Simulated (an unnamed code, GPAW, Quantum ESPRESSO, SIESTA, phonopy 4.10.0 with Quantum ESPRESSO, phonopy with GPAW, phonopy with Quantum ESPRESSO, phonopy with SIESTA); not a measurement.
# LiMg (Pm-3m once relaxed): phonons from several programs

Aim: the phonons of LiMg (Pm-3m once relaxed) from the forces of several programs and bases.

Method: DFT LDA, scalar-relativistic, plane waves, JTH PAW pseudopotentials (first level), in Quantum ESPRESSO 7.5.

## Step 1: Set-up

It takes space group P4/mmm (No. 123, tetragonal). The conventional cell has a = 3.378 Å, b = 3.378 Å, c = 3.553 Å, α = 90.00°, β = 90.00°, γ = 90.00°. Li has 8 Mg at 2.98 Å nearest. Nearest to Mg lie 8 Li at 2.98 Å. Farther neighbours are not listed.

## Step 2: A probe with smearing

A cheap run with smearing and empty bands tells whether the crystal has a gap, which sets the smearing width and the k meshes later on.

This step: DFT LDA, scalar-relativistic, plane waves, PAW; PAW set soft_1 (unnamed code).

File input.yaml:

```yaml
crystal:
  lattice:
    - [3.378185, 0.0, 0.0]
    - [0.0, 3.378185, 0.0]
    - [0.0, 0.0, 3.55261]
  atoms:
    - { symbol: Li, position: [0.0, 0.0, 0.0] }
    - { symbol: Mg, position: [0.5, 0.5, 0.5] }
kpoints:
  mp_grid: { grid: [6, 6, 6] }
hamiltonian:
  xc: lda
  pseudopotentials: { kind: paw, paw: { folder: soft_1 }, xc_functional: pbe }
scf:
  occupations: { method: gaussian, width: 0.1 }
output:
  forces: true
  stress: true
  eigenvalues: true
```

Run with:

```sh
> dft run input.yaml --threads 4 --pin off --max-ram 9216MiB --backend cpu --events-out ev --progress --plain --runs-dir out
```

Numbers of over 12 decimals in the logs are rounded to 6 here.

What it wrote:

```text
Engine: dft, aarch64-unknown-linux-gnu
Pseudopotentials: kind: paw
Pseudopotential: Li, paw, valence charge 3, recommended cutoff 420 eV (normal), soft_1/Li.paw
Pseudopotential: Mg, paw, valence charge 10, recommended cutoff 420 eV (normal), soft_1/Mg.paw
Functional definition: SPW92
  exchange = slater_x
  correlation = pw_c
Crystal: 2 atoms, lattice volume = 40.543 Å³
Basis set: ecut = 420 eV, 779 PW (Γ)
Bands: 11, of which v1, the nominal top of the filled ones, is band 7 counted from 1 (6 counted from 0)
Symmetry: 16 space group operations
Space group: P4/mmm (ITA 123), of the structure as read, at distance tolerance 3.4e-5 Å
k-points: 40 of 216
Non-local potential: Li, projectors of the file, l = 0: 3, l = 1: 2, l = 2: 1
Non-local potential: Mg, projectors of the file, l = 0: 3, l = 1: 2, l = 2: 1
PAW form: soft (Blöchl's): semilocal exchange-correlation on the pseudo side does not see the compensation charge
[...]
E_ewald      = -748.734342
  E_core_change = 0.150479  (= ΣΔE_core)
  E_smearing   = -0.009950  (= −TS)
  E_closure    = 0.000000  (closes the sum)
  Σ components = -2103.332859   (vs F -2103.332859, Δ=0.00e0)
--- Forces (eV/Å), atoms counted from 1 ---
  atom   1  Li    -0.00000000    -0.00000000     0.00000000
  atom   2  Mg     0.00000000     0.00000000     0.00000000
  max |Σ_I F_I| component: 2.22e-31 eV/Å
--- Stress (GPa, compression-positive) ---
       -2.165602       0.000000       0.000000
        0.000000      -2.165602       0.000000
        0.000000       0.000000      -0.593448
  P = ⅓ Tr σ = -1.6416 GPa (-16.416 kbar)
--- Band table (eV; the first three rows and the last of 40) ---
  k-point 0: bands = [... 3 lower, -39.1390, -39.1352, -2.0297, 7.7046, 8.8721, 8.8721, 9.0987, 9.7112]
  k-point 1: bands = [... 3 lower, -39.1389, -39.1363, -1.7474, 5.3070, 9.1657, 9.1657, 10.0195, 11.7781]
  k-point 2: bands = [... 3 lower, -39.1387, -39.1386, -0.9347, 2.8609, 10.0308, 10.0308, 10.9014, 13.7706]
  k-point 39: bands = [... 3 lower, -39.1465, -39.1383, 5.8053, 5.8053, 5.8266, 6.0008, 6.0008, 6.2581]
[key lines of the parts left out:]
SCF converged after 6 iterations
Free energy (F): -2103.332859 eV
Fermi energy:    3.520099 eV
```

Run time: 0.35 s. Hardware: 4 threads of Arm Neoverse V2, shared host; peak memory 0.26 GiB; 0.95 s of CPU time.

Worked out from the results:

* pressure: -1.642 GPa
* volume per atom: 20.27 Å³
* gap on the k-mesh: 0 eV

No gap opens on this mesh, so smearing is kept; the start stands at -1.6 GPa.

## Step 3: Relaxing the cell, Quantum ESPRESSO LDA

A level has its own equilibrium cell, which is sought here; levels that aren't relaxed below take the first one's cell. Plane waves with JTH PAW potentials: the basis doesn't move with the atoms and converges with the cutoff.

This step: DFT LDA, scalar-relativistic, plane waves, JTH PAW pseudopotentials (Quantum ESPRESSO 7.5).

File relax.py:

```python
import os
import numpy as np
from ase.io import read, write
from ase.calculators.espresso import Espresso, EspressoProfile
from ase.constraints import FixSymmetry
from ase.optimize import BFGS
from ase.filters import FrechetCellFilter

def calculator(label):
    return Espresso(profile=EspressoProfile(command='mpirun -n 4 pw.x -nk 4', pseudo_dir=os.path.abspath('pseudo')), directory=label,
                    pseudopotentials={'Li': 'Li.upf', 'Mg': 'Mg.upf'}, kpts=(12, 12, 12),
                    input_data=dict(ecutwfc=68.0, ecutrho=340.0, occupations='smearing', smearing='fd', degauss=0.00735, conv_thr=1e-10,
                                    mixing_beta=0.7, electron_maxstep=200, tprnfor=True, tstress=True))

atoms = read('POSCAR')
atoms.set_constraint(FixSymmetry(atoms, symprec=1e-3))
atoms.calc = calculator('relax')
opt = BFGS(FrechetCellFilter(atoms), trajectory='relax.traj')
if not opt.run(fmax=0.002, steps=80):
    raise RuntimeError('relaxation not converged')
print('cell', atoms.cell.cellpar().round(4), 'volume per atom', round(atoms.get_volume() / len(atoms), 4))
```

File POSCAR:

```
Li Mg
 1.0000000000000000
     3.3781850000000002    0.0000000000000000    0.0000000000000000
     0.0000000000000000    3.3781850000000002    0.0000000000000000
     0.0000000000000000    0.0000000000000000    3.5526100000000000
 Li  Mg 
   1   1
Direct
  0.0000000000000000  0.0000000000000000  0.0000000000000000
  0.5000000000000000  0.5000000000000000  0.5000000000000000
```

Run with:

```sh
> python relax.py
```

What it wrote:

```text
[banners, grids, parts of the stress and lines that vanish by symmetry left out]
[clock times left out]
Step          Energy          fmax
BFGS:    0    -2103.007982        0.236098
BFGS:    1    -2103.009750        0.223553
BFGS:    2    -2103.021994        0.034914
BFGS:    3    -2103.022091        0.032154
[...]
BFGS:    8    -2103.023597        0.004498
BFGS:    9    -2103.023600        0.000331
cell [ 3.3604  3.3604  3.3592 90.     90.     90.    ] volume per atom 18.9664
```

Step by step:

```
step  energy less that of the first step (eV)  volume (Å³)
   1                                   0.0000        40.54
   2                                  -0.0018        40.36
   3                                  -0.0140        37.76
   4                                  -0.0141        37.94
   5                                  -0.0141        37.96
   6                                  -0.0147        38.19
   7                                  -0.0152        38.23
   8                                  -0.0156        38.10
   9                                  -0.0156        37.98
  10                                  -0.0156        37.93
```

```csv
"conventional cell, symmetrised",before,after,change
a (Å),3.378,3.360,-0.5 %
b (Å),3.378,3.360,-0.5 %
c (Å),3.553,3.360,-5.4 %
volume (Å³/atom),20.27,18.97,-6.4 %
```

Final coordinates:

```
Li Mg
1.0
     3.36037    0.00000    0.00000
     0.00000    3.36037    0.00000
     0.00000    0.00000    3.35924
Li Mg
1 1
Direct
  0.00000 0.00000 0.00000
  0.50000 0.50000 0.50000
```

Worked out from the results:

- volume per atom: 18.97 Å³

The cutoff is raised for this step, since the stress converges more slowly than the forces and a low one would shrink the cell.

## Step 4: Displaced cells, Quantum ESPRESSO LDA (own cell)

Moving one atom of a 2×2×2 supercell by 0.01 Å and reading all forces gives a row of force constants; symmetry keeps the number of cells small.

File forces.py:

```python
import os
import numpy as np
from ase.io import read, write
from ase.calculators.espresso import Espresso, EspressoProfile
from glob import glob

def calculator(label):
    return Espresso(profile=EspressoProfile(command='mpirun -n 4 pw.x -nk 4', pseudo_dir=os.path.abspath('pseudo')), directory=label,
                    pseudopotentials={'Li': 'Li.upf', 'Mg': 'Mg.upf'}, kpts=(5, 5, 5),
                    input_data=dict(ecutwfc=50.0, ecutrho=250.0, occupations='smearing', smearing='fd', degauss=0.00735, conv_thr=1e-10,
                                    mixing_beta=0.7, electron_maxstep=200, tprnfor=True, tstress=False))

forces = []
for name in sorted(glob('POSCAR-*')):
    atoms = read(name, format='vasp')
    atoms.calc = calculator(name.replace('POSCAR', 'disp'))
    forces.append(atoms.get_forces())
    print(name, 'energy', round(atoms.get_potential_energy(), 6), 'eV  largest force', round(float(abs(forces[-1]).max()), 5), 'eV/A', flush=True)
np.save('forces.npy', np.array(forces))
```

File POSCAR:

```
Li Mg
 1.0000000000000000
     3.3599934425926095    0.0000000000000000    0.0000000000000000
     0.0000000000000000    3.3599934425926095    0.0000000000000000
     0.0000000000000000    0.0000000000000000    3.3599934425926099
 Li  Mg 
   1   1
Direct
  0.0000000000000000  0.0000000000000000  0.0000000000000000
  0.5000000000000000  0.5000000000000000  0.5000000000000000
```

File displace.py:

```python
import phonopy
from phonopy.interface.calculator import read_crystal_structure, write_supercells_with_displacements

cell, info = read_crystal_structure('POSCAR', interface_mode='vasp')
ph = phonopy.Phonopy(cell, supercell_matrix=[2, 2, 2], primitive_matrix='P')
ph.generate_displacements(distance=0.01)
write_supercells_with_displacements('vasp', ph.supercell, ph.supercells_with_displacements)
ph.save('phonopy_disp.yaml')
print(len(ph.supercells_with_displacements), 'displaced supercells of', len(ph.supercell), 'atoms')
```

Run with:

```sh
> python displace.py
> python forces.py
```

What it wrote:

```text
POSCAR-001 energy -16824.18018 eV  largest force 0.0236 eV/A
POSCAR-002 energy -16824.18017 eV  largest force 0.02549 eV/A
```

The largest force components lie between 0.024 and 0.025 eV/Å. The forces are taken at 50 Ry, well under the cutoff of the relaxation, so they carry a larger basis error.

## Step 5: Force constants by phonopy, Quantum ESPRESSO LDA (own cell)

Forces over shifts give the constants, symmetry fills in the rest, and the drift of the forces is removed so that the acoustic modes vanish at Γ. Only wavevectors that fit the supercell are exact.

File phonons.py:

```python
import numpy as np
import phonopy

ph = phonopy.load('phonopy_disp.yaml', produce_fc=False, is_nac=False)
f = np.load('forces.npy')
ph.forces = f - f.mean(axis=1, keepdims=True)
ph.produce_force_constants()
ph.symmetrize_force_constants()
ph.run_mesh([2, 2, 2], is_gamma_center=True)
for q, w, x in zip(ph.mesh.qpoints, ph.mesh.weights, ph.mesh.frequencies):
    print('q', np.round(q, 4), 'weight', w, 'THz', np.round(x, 3))
ph.run_mesh([15, 15, 15], is_gamma_center=True)
ph.run_thermal_properties(temperatures=[100, 300], cutoff_frequency=0.05)
for t, F, S, C in zip(*ph.thermal_properties.thermal_properties):
    print(f'T {t:.0f} K  F {F:.3f} kJ/mol  S {S:.3f} J/K/mol  Cv {C:.3f} J/K/mol')
```

Run with:

```sh
> python phonons.py
```

What it wrote:

```text
q [0. 0. 0.] weight 1 THz [0.    0.    0.    9.898 9.898 9.898]
q [-0.5  0.   0. ] weight 3 THz [4.78  4.78  5.105 8.739 9.324 9.324]
q [-0.5 -0.5  0. ] weight 3 THz [ 3.225  3.225  4.918  9.354 10.011 10.011]
q [-0.5 -0.5 -0.5] weight 1 THz [5.545 5.545 5.545 9.289 9.289 9.289]
T 100 K  F 7.735 kJ/mol  S 13.788 J/K/mol  Cv 23.533 J/K/mol
T 300 K  F 0.721 kJ/mol  S 53.073 J/K/mol  Cv 44.634 J/K/mol
```

Worked out from the results:

| Item | Value |
| --- | --- |
| share of modes beyond 3i cm⁻¹ on the dense interpolated mesh | 0 |
| mean frequency | 228 cm⁻¹ |
| Debye temperature (second moment) | 457 K |
| logarithmic mean frequency | 206.7 cm⁻¹ |
| lowest frequency on the path | 0 cm⁻¹ |
| highest optical zone-centre mode (no LO-TO term) | 330.2 cm⁻¹ |
| lowest optical zone-centre mode | 330.2 cm⁻¹ |
| lowest mode on the q mesh (acoustic ones at the zone centre apart) | 107.6 cm⁻¹ |
| zero-point energy per atom | 42.41 meV |
| heat capacity at 300 K | 22.32 J/(mol atoms K) |
| vibrational entropy at 300 K | 26.55 J/(mol atoms K) |

No LO-TO term; unit eigenvectors of the mass-weighted matrix. Modes at Γ, with each element's share of the kinetic energy:

```csv
mode,frequency (cm⁻¹),symmetry,Li %,Mg %
1,0.0,T1u,22,78
2,0.0,T1u,22,78
3,0.0,T1u,22,78
4,330.2,T1u,78,22
5,330.2,T1u,78,22
6,330.2,T1u,78,22
```

Displacements in mode 5 (330.2 cm⁻¹), the largest set to 1:
```
Li1  0.00  1.00  0.00
Mg2  0.00 -0.29  0.00
```

Frequencies (cm⁻¹) at each irreducible wavevector; negative means imaginary. Frequencies by wavevector:

```csv
q (fractions),star,mode 1,mode 2,mode 3,mode 4,mode 5,mode 6
0 0 0,1,0,0,0,330.2,330.2,330.2
-0.5 0 0,3,159.4,159.4,170.3,291.5,311,311
-0.5 -0.5 0,3,107.6,107.6,164,312,333.9,333.9
-0.5 -0.5 -0.5,1,185,185,185,309.8,309.8,309.8
```

Phonopy, no LO-TO term. Phonon branches along the path, in cm⁻¹:

```csv
point,branch 1,branch 2,branch 3,branch 4,branch 5,branch 6
Γ,0,0,0,330,330,330
halfway,109,109,112,315,322,322
X,159,159,170,292,311,311
halfway,131,140,162,312,315,324
M,108,108,164,312,334,334
halfway,76,137,166,299,317,334
Γ,0,0,0,330,330,330
halfway,129,129,162,308,323,323
R,185,185,185,310,310,310
halfway,136,144,172,309,319,326
X,159,159,170,292,311,311
jump to R,185,185,185,310,310,310
halfway,148,148,175,311,324,324
M,108,108,164,312,334,334
```

The phonon branches as a text plot (rows in cm⁻¹):

```
    327 |****      ********************** **      *****     *****
    313 |   ***************** **     *  *************************
    299 |     ** **         **        **               **
    285 |       *                                        *
    271 |
    258 |
    244 |
    230 |
    216 |
    202 |
    188 |                                     ****        **
    174 |      **                          **** * ****  ** ****
    160 |      ***************        ******     **   ****  *  **
    146 |     *   **      * *            **       ******     *
    132 |    *     **         *      *  *           ***       *
    118 |   **      *** **   *                                 *
    104 |   *         *****   **       *                        *
     90 |                  **       * *
     77 |  *                   **    *
     63 |                    *
     49 |                     * *  **
     35 | *                    ***
     21 |*                       * *
      7 |                         *
         Γ      X      M          Γ            R        X|R     M
```

Phonopy on the run's constants, 17x17x17 mesh, Gaussian sigma 2.6 cm-1. Phonon density of states against wavenumber; read off at these points; values in 1/cm⁻¹/cell:

```
wavenumber (cm⁻¹)       Li       Mg
            -10.0        0        0
              0.0   2.0e-5   6.7e-5
             10.0        0        0
             20.0   7.9e-5   3.0e-4
             30.0   1.2e-4   4.3e-4
             40.0   3.8e-4  0.00139
             50.0   2.6e-4   9.6e-4
             60.0   8.5e-4  0.00330
             70.0   7.0e-4  0.00278
             80.0  0.00105  0.00441
             90.0  0.00159  0.00693
            100.0  0.00219  0.00992
            110.0  0.00365   0.0176
            120.0  0.00359   0.0191
            130.0  0.00415   0.0262
            140.0  0.00374   0.0298
            150.0  0.00359   0.0401
            160.0  0.00191   0.0610
            164.1  0.00131   0.0752
            170.0   4.6e-4   0.0300
            180.0   7.3e-5  0.00832
            190.0        0   1.1e-4
            200.0        0        0
            210.0        0        0
            220.0        0        0
            230.0        0        0
            240.0        0        0
            250.0        0        0
            260.0        0        0
            270.0        0        0
            280.0        0        0
            290.0   6.0e-4   1.0e-5
            300.0   0.0320   8.1e-4
            310.0    0.104  0.00318
            312.9    0.118  0.00488
            320.0   0.0822   0.0104
            330.0   0.0700   0.0152
            340.0   7.0e-4   1.7e-4
            350.0        0        0
```

Harmonic thermodynamic functions per atom, summed by phonopy over a mesh off the zone centre; melting is ignored. Thermodynamic functions:

```csv
T (K),F_vib (meV/atom),S (J/mol-atom/K),C_V (J/mol-atom/K)
0,42.41,0,0
50,42.2,1.572,4.167
100,40.08,6.905,11.77
200,26.99,17.99,19.67
300,3.7,26.55,22.32
400,-27.37,33.14,23.41
500,-64.55,38.43,23.94
600,-106.7,42.82,24.24
700,-153.1,46.57,24.42
800,-203.1,49.84,24.54
900,-256.3,52.74,24.63
1000,-312.3,55.34,24.68
```

The lowest mode on the 2×2×2 mesh, acoustic ones at Γ apart, lies at 108 cm⁻¹.

## Step 6: The level's own cell, GPAW LDA

A level has its own equilibrium cell, which is sought here; levels that aren't relaxed below take the first one's cell. Plane waves don't move with the atoms and converge with the cutoff; the PAW setups add fixed atomic parts.

This step: DFT LDA, scalar-relativistic, plane waves, GPAW PAW setups (GPAW 26.7.0).

File relax.py:

```python
import os
import numpy as np
from ase.io import read, write
from gpaw import GPAW, PW, FermiDirac
from ase.constraints import FixSymmetry
from ase.optimize import BFGS
from ase.filters import FrechetCellFilter

def calculator(label):
    return GPAW(mode=PW(850), xc='LDA', kpts={'size': (12, 12, 12), 'gamma': True}, occupations=FermiDirac(0.1),
                convergence={'forces': 1e-4, 'density': 1e-7}, maxiter=200, txt=label + '.txt')

atoms = read('POSCAR')
atoms.set_constraint(FixSymmetry(atoms, symprec=1e-3))
atoms.calc = calculator('relax')
opt = BFGS(FrechetCellFilter(atoms), trajectory='relax.traj')
if not opt.run(fmax=0.002, steps=80):
    raise RuntimeError('relaxation not converged')
print('cell', atoms.cell.cellpar().round(4), 'volume per atom', round(atoms.get_volume() / len(atoms), 4))
```

POSCAR is that of step 4.

Run with:

```sh
> mpirun -n 4 gpaw python relax.py
```

What it wrote:

```text
[clock times left out]
Step          Energy          fmax
BFGS:    0       -4.093458        0.010422
BFGS:    1       -4.093462        0.009666
BFGS:    2       -4.093490        0.000032
cell [ 3.3634  3.3634  3.3634 90.     90.     90.    ] volume per atom 19.0249
cell [ 3.3634  3.3634  3.3634 90.     90.     90.    ] volume per atom 19.0249
cell [ 3.3634  3.3634  3.3634 90.     90.     90.    ] volume per atom 19.0249
cell [ 3.3634  3.3634  3.3634 90.     90.     90.    ] volume per atom 19.0249
```

The steps of the relaxation:

```
step  energy less that of the first step (eV)  volume (Å³)
   1                                   0.0000        37.93
   2                                   0.0000        37.94
   3                                   0.0000        38.05
```

```csv
"conventional cell, symmetrised",before,after,change
a (Å),3.360,3.363,+0.1 %
b (Å),3.360,3.363,+0.1 %
c (Å),3.360,3.363,+0.1 %
volume (Å³/atom),18.97,19.02,+0.3 %
```

The relaxed structure:

```xyz
2
Lattice="3.3634 0.0000 0.0000 0.0000 3.3634 0.0000 0.0000 0.0000 3.3634" Properties=species:S:1:pos:R:3 pbc="T T T"
Li    0.0000    0.0000    0.0000
Mg    1.6817    1.6817    1.6817
```

Numbers from this step:

```yaml
volume_per_atom: 19.02 Å³
```

Its volume is 0.3 % above that of the first level. The cutoff is raised for this step, since the stress converges more slowly than the forces and a low one would shrink the cell.

## Step 7: Displaced cells, GPAW LDA (own cell)

File forces.py:

```python
import os
import numpy as np
from ase.io import read, write
from gpaw import GPAW, PW, FermiDirac
from glob import glob
from ase.parallel import parprint, world

def calculator(label):
    return GPAW(mode=PW(650), xc='LDA', kpts={'size': (5, 5, 5), 'gamma': True}, occupations=FermiDirac(0.1),
                convergence={'forces': 1e-4, 'density': 1e-7}, maxiter=200, txt=label + '.txt')

forces = []
for name in sorted(glob('POSCAR-*')):
    atoms = read(name, format='vasp')
    atoms.calc = calculator(name.replace('POSCAR', 'disp'))
    forces.append(atoms.get_forces())
    parprint(name, 'energy', round(atoms.get_potential_energy(), 6), 'eV  largest force', round(float(abs(forces[-1]).max()), 5), 'eV/A', flush=True)
if world.rank == 0:
    np.save('forces.npy', np.array(forces))
```

File POSCAR:

```
Li Mg
 1.0000000000000000
     3.3634439999999981    0.0000000000000000    0.0000000000000000
     0.0000000000000000    3.3634439999999981    0.0000000000000000
     0.0000000000000000    0.0000000000000000    3.3634439999999981
 Li  Mg 
   1   1
Direct
  0.0000000000000000  0.0000000000000000  0.0000000000000000
  0.5000000000000000  0.5000000000000000  0.5000000000000000
```

displace.py is that of step 4.

Run with:

```sh
> python displace.py
> mpirun -n 4 gpaw python forces.py
```

What it wrote:

```text
POSCAR-001 energy -32.708269 eV  largest force 0.0236 eV/A
POSCAR-002 energy -32.708262 eV  largest force 0.02517 eV/A
```

Numbers from this step:

```yaml
net_force_left_over_by_displaced_cell: 0, 0 eV/Å
```

The largest force components lie between 0.024 and 0.025 eV/Å. The forces are taken at 650 eV, well under the cutoff of the relaxation, so they carry a larger basis error.

(Continued in part 2 of 3.)

[Host names and launcher messages were left out of these logs when they were recorded.]

[Logs are printed without paths, hosts, clocks, repeated set-up lines and the standing remarks that a program may print on its own settings, such as how far it seeks lower states.]

[Hosts, paths, dates, database ids (printed as entryN), source tags and the programs' standing remarks are cut or masked in the printed files.]
